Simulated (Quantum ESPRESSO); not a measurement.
# Angle-resolved view of bilayer T-TiS2, part 3 of 10

Aim: the bands that angle-resolved photoemission would see on bilayer T-TiS2, and the vacuum level.

Quantum ESPRESSO 7.5; DFT, PBE, plane waves, ultrasoft GBRV pseudopotentials, scalar-relativistic.

So far. Step 2 (The crystal that the slab is cut from: self-consistent …): The run ends at a pressure of 0.41 GPa, with forces up to 0.15 eV/Å.

The database entry behind the starting cell is an old determination (1949), so it need not match the best structure at ambient conditions.

### Step 4. Projected DOS and spectra

projwfc.x splits the states by atom and shell, which the spectra need, since each shell has its own cross section.

Input file projwfc.in:

```
&projwfc
  prefix = 'pes'
  outdir = './tmp'
  filpdos = 'pes'
  ngauss = 0
  degauss = 0.00735
  DeltaE = 0.05
  Emin = -22.18
  Emax = 19.82
/
```

Launch:

```
OMP_NUM_THREADS=1 mpirun -n 4 projwfc.x -nk 4 -in projwfc.in > projwfc.out
```

The program printed:

```text
[banner, memory and clock lines left out]
Program PROJWFC v.7.5 starts

          URL

     ./tmp/pes.save/

     IMPORTANT: XC functional enforced from input :
     Exchange-correlation= PBE
                           (   1   4   3   4   0   0   0)
     Any further DFT definition will be discarded
     Please, verify this is what you really want

     G-vector sticks info

     Check: negative core charge=   -0.000003

     negative rho (up, down):  1.631E-03 0.000E+00

     Gaussian broadening (read from input): ngauss,degauss=   0    0.007350

     Calling projwave ....

  Problem Sizes
  natomwfc =           18
  nbnd     =           24
  nkstot   =          100
  npwx     =         1681
  nkb      =           54

     Atomic states used for projection
     (read from pseudopotential files):

     state #   1: atom   1 (Ti ), wfc  1 (l=0 m= 1)
     state #   2: atom   1 (Ti ), wfc  2 (l=1 m= 1)
     state #   3: atom   1 (Ti ), wfc  2 (l=1 m= 2)
     state #   4: atom   1 (Ti ), wfc  2 (l=1 m= 3)
     state #   5: atom   1 (Ti ), wfc  3 (l=0 m= 1)
     state #   6: atom   1 (Ti ), wfc  4 (l=2 m= 1)
     state #   7: atom   1 (Ti ), wfc  4 (l=2 m= 2)
     state #   8: atom   1 (Ti ), wfc  4 (l=2 m= 3)
     state #   9: atom   1 (Ti ), wfc  4 (l=2 m= 4)
     state #  10: atom   1 (Ti ), wfc  4 (l=2 m= 5)
     state #  11: atom   2 (S  ), wfc  1 (l=0 m= 1)
     state #  12: atom   2 (S  ), wfc  2 (l=1 m= 1)
     state #  13: atom   2 (S  ), wfc  2 (l=1 m= 2)
     state #  14: atom   2 (S  ), wfc  2 (l=1 m= 3)
     state #  15: atom   3 (S  ), wfc  1 (l=0 m= 1)
     state #  16: atom   3 (S  ), wfc  2 (l=1 m= 1)
     state #  17: atom   3 (S  ), wfc  2 (l=1 m= 2)
     state #  18: atom   3 (S  ), wfc  2 (l=1 m= 3)

 k =   0.0000000000  0.0000000000  0.0000000000
==== e(   1) =   -49.84088 eV ====
     psi = 0.980*[#   1]+0.006*[#  12]+0.006*[#  16]+0.003*[#   5]+0.002*[#  11]
          +0.002*[#  15]
    |psi|^2 = 1.000
==== e(   2) =   -26.06781 eV ====
     psi = 0.989*[#   2]+0.004*[#  11]+0.004*[#  15]+0.001*[#  12]+0.001*[#  16]

    |psi|^2 = 0.999
==== e(   3) =   -26.02234 eV ====
     psi = 0.498*[#   3]+0.498*[#   4]
    |psi|^2 = 0.999
==== e(   4) =   -26.02234 eV ====
     psi = 0.498*[#   3]+0.498*[#   4]
    |psi|^2 = 0.999
==== e(   5) =    -5.93961 eV ====
     psi = 0.340*[#   5]+0.326*[#  11]+0.326*[#  15]+0.008*[#   1]
    |psi|^2 = 1.000
==== e(   6) =    -4.25808 eV ====
     psi = 0.492*[#  11]+0.492*[#  15]+0.008*[#   2]+0.002*[#  12]+0.002*[#  16]

    |psi|^2 = 0.996
==== e(   7) =     2.48354 eV ====
     psi = 0.390*[#  12]+0.390*[#  16]+0.117*[#   6]+0.045*[#   5]+0.021*[#  11]
          +0.021*[#  15]+0.010*[#   1]
    |psi|^2 = 0.994
==== e(   8) =     5.04220 eV ====
     psi = 0.168*[#   9]+0.168*[#  10]+0.130*[#  13]+0.130*[#  14]+0.130*[#  17]
          +0.130*[#  18]+0.064*[#   7]+0.064*[#   8]
    |psi|^2 = 0.984
==== e(   9) =     5.04220 eV ====
     psi = 0.168*[#   9]+0.168*[#  10]+0.130*[#  13]+0.130*[#  14]+0.130*[#  17]
          +0.130*[#  18]+0.064*[#   7]+0.064*[#   8]
    |psi|^2 = 0.984
==== e(  10) =     7.78497 eV ====
     psi = 0.492*[#  12]+0.492*[#  16]+0.002*[#   2]+0.002*[#  11]+0.002*[#  15]

    |psi|^2 = 0.990
==== e(  11) =     7.88031 eV ====
     psi = 0.247*[#  13]+0.247*[#  14]+0.247*[#  17]+0.247*[#  18]+0.001*[#   3]
          +0.001*[#   4]
    |psi|^2 = 0.991
==== e(  12) =     7.88031 eV ====
     psi = 0.247*[#  13]+0.247*[#  14]+0.247*[#  17]+0.247*[#  18]+0.001*[#   3]
          +0.001*[#   4]
    |psi|^2 = 0.991
==== e(  13) =     8.30022 eV ====
     psi = 0.323*[#   7]+0.323*[#   8]+0.155*[#   9]+0.155*[#  10]
    |psi|^2 = 0.959
==== e(  14) =     8.30022 eV ====
     psi = 0.323*[#   7]+0.323*[#   8]+0.155*[#   9]+0.155*[#  10]
    |psi|^2 = 0.959
==== e(  15) =     8.71562 eV ====
     psi = 0.832*[#   6]+0.058*[#  12]+0.058*[#  16]+0.004*[#   5]+0.001*[#  11]
          +0.001*[#  15]+0.001*[#   1]
    |psi|^2 = 0.955
==== e(  16) =    11.25019 eV ====
     psi = 0.157*[#   9]+0.157*[#  10]+0.118*[#  13]+0.118*[#  14]+0.118*[#  17]
          +0.118*[#  18]+0.091*[#   7]+0.091*[#   8]
    |psi|^2 = 0.970
[...]
psi = 0.157*[#   9]+0.157*[#  10]+0.118*[#  13]+0.118*[#  14]+0.118*[#  17]
          +0.118*[#  18]+0.091*[#   7]+0.091*[#   8]
[...]
psi = 0.003*[#  12]+0.003*[#  16]+0.002*[#  11]+0.002*[#  15]
[...]
psi = 0.549*[#   5]+0.135*[#  11]+0.135*[#  15]+0.040*[#  12]+0.040*[#  16]
          +0.001*[#   6]
[...]
psi = 0.046*[#   6]
[...]
psi = 0.016*[#   7]+0.016*[#   8]+0.004*[#   9]+0.004*[#  10]
[...]
psi = 0.016*[#   7]+0.016*[#   8]+0.004*[#   9]+0.004*[#  10]
[...]
k =   0.0000000000  0.0000000000  0.0998536728
[...]
psi = 0.979*[#   1]+0.007*[#  12]+0.007*[#  16]+0.003*[#   5]+0.002*[#  11]
          +0.002*[#  15]
[...]
psi = 0.989*[#   2]+0.004*[#  11]+0.004*[#  15]+0.001*[#  12]+0.001*[#  16]

[...]
psi = 0.498*[#   3]+0.498*[#   4]
[...]
psi = 0.498*[#   3]+0.498*[#   4]
[...]
psi = 0.331*[#   5]+0.327*[#  11]+0.327*[#  15]+0.008*[#   1]+0.003*[#  12]
          +0.003*[#  16]
[...]
+0.005*[#   5]
[...]
+0.028*[#  15]+0.010*[#   1]
[...]
+0.129*[#  18]+0.065*[#   7]+0.065*[#   8]
[...]
+0.129*[#  18]+0.065*[#   7]+0.065*[#   8]
[...]
+0.002*[#   5]+0.002*[#   2]
[...]
+0.001*[#   4]
[...]
+0.001*[#   4]
[...]
+0.001*[#  14]+0.001*[#  17]+0.001*[#  18]
[...]
+0.001*[#  14]+0.001*[#  17]+0.001*[#  18]
[...]
+0.008*[#  15]+0.002*[#   1]
[...]
+0.119*[#  18]+0.092*[#   7]+0.092*[#   8]
[...]
+0.119*[#  18]+0.092*[#   7]+0.092*[#   8]
[...]
psi = 0.008*[#   5]+0.003*[#  11]+0.003*[#  15]
[...]
psi = 0.040*[#   6]
[...]
psi = 0.014*[#   7]+0.014*[#   8]+0.004*[#   9]+0.004*[#  10]
[...]
psi = 0.014*[#   7]+0.014*[#   8]+0.004*[#   9]+0.004*[#  10]
[...]
k =   0.0000000000  0.0000000000  0.1997073456
[...]
+0.002*[#  15]
[...]
psi = 0.990*[#   2]+0.004*[#  11]+0.004*[#  15]
[...]
+0.001*[#   8]+0.001*[#   1]+0.001*[#   9]+0.001*[#  10]
[...]
psi = 0.039*[#   6]+0.001*[#   9]+0.001*[#  10]
[...]
+0.002*[#  12]+0.002*[#  16]+0.001*[#   9]+0.001*[#  10]
[...]
psi = 0.010*[#   7]+0.010*[#   8]+0.008*[#   9]+0.008*[#  10]
[...]
k =   0.0000000000  0.0962250449  0.1997073456
[...]
psi = 0.989*[#   2]+0.004*[#  11]+0.004*[#  15]
[...]
psi = 0.498*[#   3]+0.498*[#   4]
[...]
psi = 0.498*[#   3]+0.498*[#   4]
[...]
+0.023*[#   6]+0.006*[#  11]+0.006*[#  15]+0.003*[#   5]
[...]
+0.007*[#  11]+0.007*[#  15]+0.005*[#  12]+0.005*[#  16]
[...]
+0.005*[#  12]+0.005*[#  16]+0.004*[#  11]+0.004*[#  15]
[...]
+0.002*[#   7]+0.002*[#   8]+0.002*[#  11]+0.002*[#  15]
[...]
psi = 0.009*[#   7]+0.009*[#   8]+0.008*[#   9]+0.008*[#  10]
[...]
k =   0.0000000000  0.0962250449 -0.2995610184
[...]
psi = 0.990*[#   2]+0.004*[#  11]+0.004*[#  15]
[...]
psi = 0.498*[#   3]+0.498*[#   4]
[...]
psi = 0.498*[#   3]+0.498*[#   4]
[...]
+0.004*[#  11]+0.004*[#  15]+0.004*[#  12]+0.004*[#  16]
[...]
psi = 0.002*[#  13]+0.002*[#  14]+0.002*[#  17]+0.002*[#  18]
[...]
psi = 0.009*[#   7]+0.009*[#   8]+0.009*[#   9]+0.009*[#  10]
[...]
k =   0.0000000000  0.1924500897  0.0000000000
[...]
psi = 0.487*[#   3]+0.487*[#   4]+0.018*[#   2]+0.002*[#   5]
[...]
psi = 0.498*[#   3]+0.498*[#   4]
[...]
psi = 0.002*[#  13]+0.002*[#  14]+0.002*[#  17]+0.002*[#  18]
[...]
psi = 0.027*[#   6]+0.006*[#   5]
[...]
k =   0.0000000000  0.1924500897  0.0998536728
[...]
psi = 0.487*[#   3]+0.487*[#   4]+0.018*[#   2]+0.002*[#   5]
[...]
psi = 0.498*[#   3]+0.498*[#   4]
[...]
psi = 0.001*[#   7]+0.001*[#   8]
[...]
k =   0.0000000000  0.1924500897  0.1997073456
[...]
psi = 0.498*[#   3]+0.498*[#   4]
[...]
psi = 0.030*[#   6]+0.005*[#   9]+0.005*[#  10]
[...]
psi = 0.012*[#   9]+0.012*[#  10]+0.003*[#   7]+0.003*[#   8]
[...]
k =   0.0000000000  0.1924500897 -0.2995610184
[...]
psi = 0.498*[#   3]+0.498*[#   4]
[...]
k =   0.0000000000  0.2886751346  0.0000000000
[...]
psi = 0.014*[#   6]+0.003*[#   9]+0.003*[#  10]
[...]
k =   0.0000000000  0.2886751346  0.0998536728
[...]
k =   0.0000000000  0.2886751346  0.1997073456
[...]
k =   0.0000000000  0.2886751346 -0.2995610184
[...]
psi = 0.002*[#   5]+0.001*[#   7]+0.001*[#   8]
[...]
k =   0.0000000000  0.3849001794  0.0000000000
[...]
k =   0.0000000000  0.3849001794  0.0998536728
[...]
k =   0.0000000000  0.3849001794  0.1997073456
[...]
k =   0.0000000000  0.3849001794 -0.2995610184
[...]
[... cut ...]
[...]
psi = 0.002*[#   9]+0.002*[#  10]
[...]
k =   0.0000000000  0.4811252243 -0.0998536728
[...]
+0.002*[#  18]
[...]
+0.001*[#   1]
[...]
+0.001*[#   1]
[...]
+0.001*[#   5]
[...]
+0.001*[#   8]
[...]
psi = 0.003*[#   5]+0.001*[#   9]+0.001*[#  10]
[...]
k =   0.0000000000  0.4811252243 -0.1997073456
[...]
+0.002*[#  18]
[...]
+0.002*[#  15]+0.001*[#  12]+0.001*[#  16]
[...]
+0.004*[#  10]+0.001*[#   1]
[...]
+0.002*[#   8]
[...]
psi = 0.002*[#   7]+0.002*[#   8]+0.002*[#   9]+0.002*[#  10]
[...]
k =  -0.0833333333  0.2405626121 -0.0998536728
[...]
+0.002*[#  16]+0.001*[#  11]+0.001*[#  15]
[...]
+0.001*[#  17]+0.001*[#  18]
[...]
+0.002*[#   3]+0.002*[#   4]
[...]
+0.002*[#   3]+0.002*[#   4]
[...]
+0.001*[#   1]
[...]
+0.022*[#   7]+0.022*[#   8]+0.003*[#   1]
[...]
+0.006*[#   8]+0.006*[#  11]+0.006*[#  15]+0.004*[#   2]
[...]
+0.006*[#  13]+0.006*[#  14]+0.006*[#  17]+0.006*[#  18]
[...]
+0.008*[#  16]+0.002*[#   5]+0.001*[#  11]+0.001*[#  15]
[...]
+0.032*[#  16]+0.002*[#  11]+0.002*[#  15]+0.001*[#   5]
[...]
+0.005*[#   6]+0.004*[#  11]+0.004*[#  15]
[...]
+0.011*[#   6]+0.010*[#  11]+0.010*[#  15]
[...]
+0.002*[#   7]+0.002*[#   8]
[...]
+0.007*[#  14]+0.007*[#  17]+0.007*[#  18]
[...]
+0.008*[#  13]+0.008*[#  14]+0.008*[#  17]+0.008*[#  18]+0.005*[#   6]
          +0.005*[#   9]+0.005*[#  10]
[...]
+0.008*[#  13]+0.008*[#  14]+0.008*[#  17]+0.008*[#  18]+0.007*[#   6]
          +0.004*[#   7]+0.004*[#   8]+0.002*[#   9]+0.002*[#  10]+0.001*[#   1]

[...]
+0.007*[#  17]+0.007*[#  18]+0.007*[#  12]+0.007*[#  16]+0.004*[#   7]
          +0.004*[#   8]+0.003*[#   6]+0.003*[#   9]+0.003*[#  10]
[...]
psi = 0.017*[#   5]+0.004*[#   7]+0.004*[#   8]+0.003*[#   9]+0.003*[#  10]
          +0.002*[#  11]+0.002*[#  12]+0.002*[#  15]+0.002*[#  16]+0.002*[#  13]
          +0.002*[#  14]+0.002*[#  17]+0.002*[#  18]
    |psi|^2 = 0.048
==== e(  24) =    19.48251 eV ====
     psi = 0.005*[#   9]+0.005*[#  10]+0.003*[#   6]+0.002*[#   5]
    |psi|^2 = 0.022

 k =  -0.0833333333  0.2405626121 -0.1997073456
==== e(   1) =   -49.83605 eV ====
     psi = 0.980*[#   1]+0.005*[#  12]+0.005*[#  16]+0.002*[#  13]+0.002*[#  14]
          +0.002*[#  17]+0.002*[#  18]+0.001*[#  11]+0.001*[#  15]
    |psi|^2 = 1.000
==== e(   2) =   -26.07329 eV ====
     psi = 0.493*[#   3]+0.493*[#   4]+0.003*[#   2]+0.002*[#   5]+0.002*[#  12]
          +0.002*[#  16]+0.001*[#  11]+0.001*[#  15]
    |psi|^2 = 0.999
==== e(   3) =   -26.05755 eV ====
     psi = 0.983*[#   2]+0.003*[#   3]+0.003*[#   4]+0.002*[#  11]+0.002*[#  15]
          +0.001*[#  13]+0.001*[#  14]+0.001*[#  17]+0.001*[#  18]
    |psi|^2 = 0.999
==== e(   4) =   -26.03581 eV ====
     psi = 0.496*[#   3]+0.496*[#   4]+0.003*[#   2]+0.001*[#  13]+0.001*[#  14]
          +0.001*[#  17]+0.001*[#  18]
    |psi|^2 = 0.999
==== e(   5) =    -5.17877 eV ====
     psi = 0.362*[#  11]+0.362*[#  15]+0.229*[#   5]+0.009*[#  12]+0.009*[#  16]
          +0.005*[#   1]+0.004*[#  13]+0.004*[#  14]+0.004*[#  17]+0.004*[#  18]
          +0.002*[#   3]+0.002*[#   4]
    |psi|^2 = 0.999
==== e(   6) =    -4.47439 eV ====
     psi = 0.462*[#  11]+0.462*[#  15]+0.012*[#   5]+0.011*[#   7]+0.011*[#   8]
          +0.006*[#  12]+0.006*[#  16]+0.005*[#   2]+0.004*[#   9]+0.004*[#  10]
          +0.003*[#  13]+0.003*[#  14]+0.003*[#  17]+0.003*[#  18]
    |psi|^2 = 0.998
==== e(   7) =     3.58431 eV ====
     psi = 0.255*[#  12]+0.255*[#  16]+0.062*[#  13]+0.062*[#  14]+0.062*[#  17]
          +0.062*[#  18]+0.050*[#   9]+0.050*[#  10]+0.047*[#   6]+0.021*[#   5]
          +0.015*
```

Wall time 1.8 s (4 MPI ranks of Intel Xeon Platinum 8259CL at 2.50GHz (Skylake/Cascade Lake), shared host).

Numbers from this step:

```yaml
zero_of_energy: Fermi level
share_of_occupied_states_in_no_projected_shell: 0.0116 of the occupied states in the window
dos_at_the_fermi_level: 0.4627 states/eV/cell
```

Recipe: projected DOS times atomic cross section and asymmetry factor (linear light, 30° from the polarisation), occupied states only, Fermi edge at 77 K, a Lorentzian width of 0.1 eV growing by 0.08 eV per eV of binding energy, and a resolution of 0.2 eV. Curves are cut 10 eV under the photon energy, above any shell that the free atom's threshold puts out of reach, or at the lower edge of the window: 10.9 eV at 21.2 eV, 15.4 eV at 40.8 eV, 15.4 eV at 1486.7 eV and 15.4 eV at 5414.7 eV. Matrix elements of the solid and inelastic losses aren't modelled, nor non-dipole terms, which matter above 3 keV.

How the area divides among the shells (%):

```tsv
shell	21.2 eV	40.8 eV	1486.7 eV	5414.7 eV
Ti 4s	0.2	0.8	2.2	3.7
Ti 3d	22.4	66.0	2.4	0.3
S 3s	0.0	18.8	63.9	85.6
S 3p	77.4	14.3	31.3	10.3
```

Cross sections used, in Mb an electron:

```tsv
shell	21.2 eV	40.8 eV	1486.7 eV	5414.7 eV
Ti 4s	0.081	0.061	2.3e-4	1.3e-5
Ti 3d	2.5	2.0	9.2e-5	4.4e-7
S 3s	-	0.21	9.8e-4	4.3e-5
S 3p	1.1	0.14	2.5e-4	3.5e-6
```

The DOS rests on a finite mesh, so a small value at the Fermi level is uncertain. At the Fermi level the DOS is 0.46 states/eV a cell, and on the broadened curves S 3p holds 47 % of the total there.

(Part 3 of 10 ends here.)

[Logs are printed without paths, hosts, clocks, repeated set-up lines and the standing remarks that a program may print on its own settings, such as how far it seeks lower states.]

[Hosts, paths, dates, database ids (printed as entryN), source tags and the programs' standing remarks are cut or masked in the printed files.]

[Maps of the electrostatic potential energy from the unnamed code leave out the sawtooth potential of an applied field or a dipole correction, so their vacuum need not be flat; work functions include it.]
